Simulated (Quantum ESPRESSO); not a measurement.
# KClO3: valence-band photoemission

Aim: the valence spectrum of KClO3 from He I to hard X-rays, and which orbitals make each feature.

Method: DFT, PBEsol, plane waves, ultrasoft GBRV pseudopotentials, scalar-relativistic, in the first sound run; inputs show where later runs differ, in Quantum ESPRESSO 7.5.

Most raw output is cut from this account.

### Step 1. The starting structure

The structure is trigonal, space group R3m (No. 160). Conventional cell: a = 5.824 Å, b = 5.824 Å, c = 9.105 Å, α = 90.00°, β = 90.00°, γ = 120.00°. Nearest to K lie 9 O at 2.92 to 3.06 Å. Nearest to Cl lie 3 O at 1.51 Å. Nearest to O lie 1 Cl at 1.51 Å and 3 K at 2.92 to 3.06 Å. Farther neighbours and most contacts between anions are not listed.

### Step 2. The base run: self-consistent run

First the self-consistent run; potential, DOS and bands follow from it in later steps.

Input file scf.in:

```
&control
  calculation = 'scf'
  prefix = 'pes'
  outdir = './tmp'
  pseudo_dir = './pp'
  tprnfor = .true.
  tstress = .true.
/
&system
  ibrav = 0
  nat = 5
  ntyp = 3
  ecutwfc = 40.0
  ecutrho = 200.0
  occupations = 'smearing'
  nbnd = 31
  smearing = 'fd'
  degauss = 0.00147
/
&electrons
  conv_thr = 3e-08
  mixing_beta = 0.5
  electron_maxstep = 120
/
ATOMIC_SPECIES
K 39.0983 k_pbesol_v1.4.uspp.F.UPF
Cl 35.4500 cl_pbesol_v1.4.uspp.F.UPF
O 15.9990 o_pbesol_v1.2.uspp.F.UPF
CELL_PARAMETERS angstrom
 2.912008200 1.681248718 3.034903401
 -2.912008200 1.681248718 3.034903401
 0.000000000 -3.362497436 3.034903401
ATOMIC_POSITIONS crystal
K 0.981463000 0.981463000 0.981463000
Cl 0.489136000 0.489136000 0.489136000
O 0.412752000 0.412752000 0.828861000
O 0.412752000 0.828861000 0.412752000
O 0.828861000 0.412752000 0.412752000
K_POINTS automatic
6 6 6 0 0 0
```

The run is started by

```bash
$ OMP_NUM_THREADS=1 mpirun -n 4 pw.x -nk 4 -in scf.in > scf.out
```

It took 16 s on 4 MPI ranks of Arm Neoverse V1, shared host.

Numbers from this step:

* free energy: -2539.6076 eV
* Fermi energy: 6.769 eV
* pressure: -1.886 GPa
* gap on the k-mesh: 5.141 eV

At this level the gap is 5.14 eV on the k-mesh of the self-consistent run, which can miss the band edges.

### Step 3. The base run: levels for the DOS

The levels for the density of states are solved on the fixed potential, without another SCF cycle.

nscf.in, as its differences from scf.in of step 2:

```diff
@@ -1,3 +1,3 @@
 &control
-  calculation = 'scf'
+  calculation = 'nscf'
   prefix = 'pes'
@@ -5,4 +5,3 @@
   pseudo_dir = './pp'
-  tprnfor = .true.
-  tstress = .true.
+  verbosity = 'high'
 /
@@ -23,2 +22,3 @@
   electron_maxstep = 120
+  diago_full_acc = .true.
 /
@@ -39,2 +39,2 @@
 K_POINTS automatic
-6 6 6 0 0 0
+10 10 10 0 0 0
```

The run is started by

```bash
$ OMP_NUM_THREADS=1 mpirun -n 4 pw.x -nk 4 -in nscf.in > nscf.out
```

Wall time 78 s (4 MPI ranks).

This step gave:

- Fermi energy: 6.728 eV

### Step 4. Projected DOS and spectra

projwfc.x splits the states by atom and shell, which the spectra need, since each shell has its own cross section.

Input file projwfc.in:

```
&projwfc
  prefix = 'pes'
  outdir = './tmp'
  filpdos = 'pes'
  ngauss = 0
  degauss = 0.00735
  DeltaE = 0.05
  Emin = -23.27
  Emax = 18.73
/
```

The run is started by

```bash
$ OMP_NUM_THREADS=1 mpirun -n 4 projwfc.x -nk 4 -in projwfc.in > projwfc.out
```

Run time: 2.1 s. Hardware: 4 MPI ranks.

Numbers from this step:

```
zero of energy                                 : valence-band maximum
gap from the DOS mesh                          : 5.141 eV
share of occupied states in no projected shell : 0.0139 of the occupied states in the window
```

The DOS has structure finer than the step of the table below, so its rows give means over 1 eV, whole bins alone (the curve runs from -25.3 to 14.0 eV). Peaks (eV: height): total -18.8: 18.8, -11.1: 21.3, -6.3: 11.2, -2.6: 10.4; O 2p -6.3: 5.58, -2.6: 9.64, -1.4: 9.36, -0.5: 8.60; K 3p -11.1: 19.9; Cl 3p -18.8: 4.48, -6.9: 2.54, -6.3: 3.26, 5.7: 1.84; O 2s -23.9: 3.23, -18.8: 12.9, -10.5: 2.15, -6.3: 2.13.

DOS against E, zero at the valence-band maximum; means over each step; 7 of 8 lines; values in states/eV/cell:

```
E (eV)   total     O 2p     K 3p   Cl 3p     O 2s    Cl 3s     K 4p
   -24    2.00    0.275   1.7e-4  0.0596    0.673    0.837    0.120
   -23       0        0        0       0        0        0        0
   -22       0        0        0       0        0        0        0
   -21       0        0        0       0        0        0        0
   -20       0        0        0       0        0        0        0
   -19    4.00    0.203  0.00207   0.953     2.73   2.4e-4   0.0517
   -18  6.0e-5        0        0  1.4e-5   4.2e-5        0        0
   -17       0        0        0       0        0        0        0
   -16       0        0        0       0        0        0        0
   -15       0        0        0       0        0        0        0
   -14       0        0        0       0        0        0        0
   -13       0        0        0       0        0        0        0
   -12  0.0165  0.00108   0.0108  4.5e-4  0.00236  0.00142   2.9e-4
   -11    7.52    0.303     5.80   0.164    0.726    0.429   0.0771
   -10   0.464   0.0565   0.0875  0.0380    0.172    0.102  0.00460
    -9       0        0        0       0        0        0        0
    -8       0        0        0       0        0        0        0
    -7    3.05     1.37        0    1.07    0.446  0.00748    0.101
    -6    2.95     1.46        0   0.840    0.568  0.00972   0.0284
    -5       0        0        0       0        0        0        0
    -4       0        0        0       0        0        0        0
    -3    3.68     3.38        0  0.0106  0.00484   7.1e-4   0.0716
    -2    1.82     1.68        0  0.0263  0.00541  0.00185   0.0346
    -1    3.89     3.63        0  0.0727  0.00819   0.0183   0.0593
     0    2.60     2.14        0   0.201  0.00418    0.119   0.0664
     1       0        0        0       0        0        0        0
     2       0        0        0       0        0        0        0
     3       0        0        0       0        0        0        0
     4       0        0        0       0        0        0        0
     5   0.592    0.201        0   0.243   0.0393  0.00325   0.0237
     6    3.33     1.11        0    1.22    0.240   0.0510    0.137
     7    2.88    0.997        0   0.624    0.128    0.268    0.253
     8    1.25    0.113        0  0.0378   0.0336   0.0284    0.524
     9    3.23    0.116        0  0.0485   0.0386   0.0251    0.632
    10    5.34    0.138        0  0.0670   0.0269   0.0338    0.638
    11    2.71   0.0500        0  0.0187   0.0149   0.0120    0.280
    12    2.43   0.0642        0  0.0185   0.0192   0.0158    0.664
    13    2.46   0.0549        0  0.0183  0.00812  0.00547    0.707
```

Sums over each group's atoms; a table of it gives point samples, which can step over narrow peaks. DOS of the group against E, zero at the valence-band maximum; values in states/eV:

```
E (eV)  O3: O 2p  K1: K 3p  Cl2: Cl 3p  O3: O 2s  Cl2: Cl 3s  K1: K 4p  K1: K 4s
   -24     0.680    3.3e-4       0.147      1.66        2.07     0.296    0.0547
   -22         0         0           0         0           0         0         0
   -20         0         0           0         0           0         0         0
   -18         0         0           0         0           0         0         0
   -16         0         0           0         0           0         0         0
   -14         0         0           0         0           0         0         0
   -12         0         0           0         0           0         0         0
   -10         0         0           0    1.1e-5      6.7e-6         0         0
    -8         0         0           0         0           0         0         0
    -6     0.208         0       0.108    0.0821     0.00104   0.00429   0.00104
    -4         0         0           0         0           0         0         0
    -2   0.00465         0      8.6e-5    2.2e-5      1.0e-5    8.4e-5    9.9e-5
     0     0.946         0       0.176   0.00183       0.109    0.0364   0.00483
     2         0         0           0         0           0         0         0
     4         0         0           0         0           0         0         0
     6      1.07         0        1.16     0.264      0.0489     0.153     0.254
     8     0.113         0      0.0370    0.0324      0.0164     0.681     0.196
    10     0.144         0      0.0732    0.0325      0.0385     0.736     0.142
    12    0.0629         0      0.0181    0.0194      0.0167     0.632     0.188
```

This run's widths, added to any smearing of the DOS itself: Gaussian 0.1 eV, Lorentzian 0.1 eV plus 0.03 an eV of depth. The intensity by binding energy, zero at the valence-band maximum; values in % of the maximum within 13 eV:

```
binding energy (eV)  21.2 eV  40.8 eV  60 eV  1486.7 eV  5950 eV
                 -1    0.848    0.825  0.844      0.194    0.228
                  0     17.5     15.9   16.3       4.08     6.41
                  1     15.7     15.6   15.7       1.56     1.12
                  2     9.00     9.01   9.04      0.912    0.618
                  3     33.2     33.6   33.6       2.80     1.58
                  4     1.69     1.59   1.65      0.492    0.515
                  5     1.80     1.45   1.61      0.891     1.00
                  6     17.2     12.7   14.3       8.21     9.30
                  7     35.5     22.5   25.7       15.0     15.7
                  8     1.84     1.44   1.69       1.61     1.84
                  9    0.629    0.847   1.11       2.13     2.59
                 10        -     2.29   3.35       8.98     12.1
                 11        -     15.1   23.6       87.6     89.9
                 12        -     1.59   2.42       8.25     8.82
                 13        -    0.468  0.691       2.04     2.29
                 14        -    0.283  0.416       1.07     1.27
                 15        -    0.244  0.366      0.836     1.06
                 16        -    0.286  0.447      0.947     1.26
                 17        -    0.499  0.812       1.65     2.26
                 18        -     1.80   3.02       6.04     8.26
                 19        -     11.2   18.9       37.7     51.3
                 20        -     1.19   1.99       4.00     5.59
                 21        -    0.466  0.744       1.55     2.41
                 22        -    0.430  0.648       1.44     2.66
                 23        -     1.04   1.50       3.57     7.46
                 24        -     5.83   8.34       20.2     43.7
                 25        -    0.920   1.32       3.17     6.73
```

Maxima picked by a test of local sharpness, so broad peaks and shoulders can be missing; peaks within 0.45 eV of a curve's cut are left out. Valence peaks, by row:

```
photon energy (eV)  binding energy (eV)  height (% of the maximum within 13 eV)  main shell  its share (%)
              21.2                6.422                                   68.09        O 2p          62.53
              21.2                2.672                                   91.65        O 2p          99.54
              21.2                1.472                                     100        O 2p          98.08
              21.2               0.4717                                   94.67        O 2p          96.16
              40.8                23.97                                   5.929        O 2p          50.06
              40.8                18.87                                   12.49        O 2s          71.12
              40.8                11.12                                   16.72        K 3p          70.84
              40.8                6.422                                   49.54        O 2p          87.41
              40.8                2.672                                   92.89        O 2p          99.87
              40.8                1.472                                     100        O 2p          99.72
              40.8               0.4717                                   93.15        O 2p          99.36
                60                23.97                                   8.486        O 2s          39.44
                60                18.87                                   21.15        O 2s          75.69
                60                11.12                                   26.19        K 3p          75.13
                60                6.422                                   56.05        O 2p             77
                60                2.672                                   92.69        O 2p          99.74
                60                1.472                                     100        O 2p          99.38
                60               0.4717                                   93.58        O 2p          98.57
              1487                23.97                                   20.59       Cl 3s             60
              1487                18.87                                   42.22        O 2s          86.72
              1487                11.12                                     100        K 3p          88.88
              1487                6.422                                   32.03        O 2s          54.13
              1487                2.722                                   7.161        O 2p          90.06
              1487                1.472                                   8.482        O 2p          81.81
              1487               0.3217                                   12.17        O 2p          38.72
              5950                23.97                                    44.5       Cl 3s          74.16
              5950                18.87                                   57.49        O 2s          92.11
              5950                11.12                                     100        K 3p          78.89
              5950                6.422                                   36.18        O 2s          69.32
              5950                1.472                                    4.53        O 2p          56.42
              5950               0.2717                                   17.13       Cl 3s          77.33
```

The intensity has structure finer than the step of the table below, so its rows give means over 1 eV, whole bins alone (the curve runs from -25.3 to 1.45 eV). Peaks (eV: height): Cl K-beta -18.8: 44.2, -6.5: 99.8, -0.3: 16.8; Cl K-beta, E along x -18.8: 65.9, -6.4: 77.5; Cl K-beta, E along y -18.8: 65.9, -6.4: 77.5; Cl K-beta, E along z -10.6: 32.1, -6.7: 153, -0.2: 47.4; Cl L2,3 -23.9: 99.6, -10.6: 75.0, -0.2: 32.5.

Shapes are the site's partial DOS without matrix elements, which overweights lines from ligand s bands. Intensity against emission energy less the core level's binding energy, zero at the valence-band maximum; means over each step; 7 of 9 lines; values in % of the unpolarised maximum:

```
emission energy less the core level's binding energy (eV)  Cl K-beta  Cl K-beta, E along x  Cl K-beta, E along y  Cl K-beta, E along z  Cl L2,3    O K  O K, E along x
                                                      -24       3.01                  1.09                  1.09                  6.85     81.4   3.09            4.10
                                                      -23       2.20                  1.65                  1.65                  3.29     24.5   1.05            1.37
                                                      -22       2.29                  2.83                  2.83                  1.19     5.46  0.320           0.407
                                                      -21       4.28                  6.05                  6.05                 0.717     2.37  0.262           0.322
                                                      -20       13.4                  19.8                  19.8                 0.595     1.36  0.606           0.736
                                                      -19       38.2                  56.9                  56.9                 0.607    0.932   2.51            3.06
                                                      -18       19.0                  28.2                  28.2                 0.624    0.694  0.930            1.12
                                                      -17       5.43                  7.78                  7.78                 0.703    0.581  0.257           0.300
                                                      -16       2.59                  3.45                  3.45                 0.864    0.556  0.178           0.200
                                                      -15       1.75                  2.05                  2.05                  1.14    0.621  0.175           0.191
                                                      -14       1.54                  1.47                  1.47                  1.68    0.857  0.210           0.225
                                                      -13       1.81                  1.24                  1.24                  2.96     1.67  0.319           0.338
                                                      -12       3.59                  1.26                  1.26                  8.25     8.75   1.07            1.14
                                                      -11       9.60                  1.53                  1.53                  25.7     52.7   4.51            4.53
                                                      -10       7.80                  1.96                  1.96                  19.5     27.8   2.40            2.36
                                                       -9       6.08                  3.44                  3.44                  11.3     2.74   1.04            1.13
                                                       -8       16.8                  10.1                  10.1                  30.0     1.11   2.88            3.23
                                                       -7       73.7                  49.0                  49.0                   123     1.99   28.7            32.8
                                                       -6       60.6                  50.5                  50.5                  80.9     1.76   26.3            31.1
                                                       -5       12.0                  9.76                  9.76                  16.4    0.355   2.94            3.30
                                                       -4       4.47                  3.48                  3.48                  6.42    0.251   3.94            4.26
                                                       -3       3.33                  2.77                  2.77                  4.46    0.326   55.2            61.7
                                                       -2       4.93                  4.64                  4.64                  5.49    0.626   54.3            46.2
                                                       -1       9.91                  4.85                  4.85                  20.0     6.39   74.3            63.1
                                                        0       12.3                  1.26                  1.26                  34.4     18.3   43.4            32.7
```

Sums over each group's atoms; left-over states aren't shared out by site. Site centres, by row:

```
group  element  shell  occupied states  centre of occupied part (eV)  centre up to the window's top (eV)
   K1        K     4s           0.1821                        -7.704                               7.555
   K1        K     3p            5.898                         -11.1                               -11.1
   K1        K     4p           0.6152                        -9.704                               7.545
  Cl2       Cl     3s            1.527                           -17                              -11.44
  Cl2       Cl     3p            3.439                        -10.01                              -3.387
   O3        O     2s            5.339                        -15.73                               -13.6
   O3        O     2p             14.5                        -3.426                              -1.692
```

Window up to 14.0 eV. Shell moments, by row:

```
element  shell  occupied states an atom  centre of occupied part (eV)  rms width of occupied part (eV)  centre up to the window's top (eV)  rms width up to the window's top (eV)
      K     4s                   0.1821                        -7.704                            7.769                               7.555                                  5.869
      K     3p                    5.898                         -11.1                           0.2336                               -11.1                                 0.2336
      K     4p                   0.6152                        -9.704                            8.643                               7.545                                  7.774
     Cl     3s                    1.527                           -17                            8.192                              -11.44                                  12.61
     Cl     3p                    3.439                        -10.01                            6.299                              -3.387                                  9.487
      O     2s                     1.78                        -15.73                            5.904                               -13.6                                  8.722
      O     2p                    4.833                        -3.426                            4.234                              -1.692                                  5.539
```

Recipe: projected DOS times atomic cross section and asymmetry factor (unpolarised light, 54.7° from the beam), occupied states only, a Lorentzian width of 0.1 eV growing by 0.03 eV per eV of binding energy, and a resolution of 0.1 eV. Curves are cut 10 eV under the photon energy, above any shell that the free atom's threshold puts out of reach, or at the lower edge of the window: 9.7 eV at 21.2 eV, 25.4 eV at 40.8 eV, 25.4 eV at 60 eV, 25.4 eV at 1486.7 eV and 25.4 eV at 5950 eV. Matrix elements of the solid and inelastic losses aren't modelled, nor non-dipole terms, which matter above 3 keV.

(Continued in part 2 of 2.)

[Logs are printed without paths, hosts, clocks, repeated set-up lines and the standing remarks that a program may print on its own settings, such as how far it seeks lower states.]

[Hosts, paths, dates, database ids (printed as entryN), source tags and the programs' standing remarks are cut or masked in the printed files.]

[Maps of the electrostatic potential energy from the unnamed code leave out the sawtooth potential of an applied field or a dipole correction, so their vacuum need not be flat; work functions include it.]

[Peak lists hold at most the 14 tallest peaks of each spectrum; further lines can be left out.]
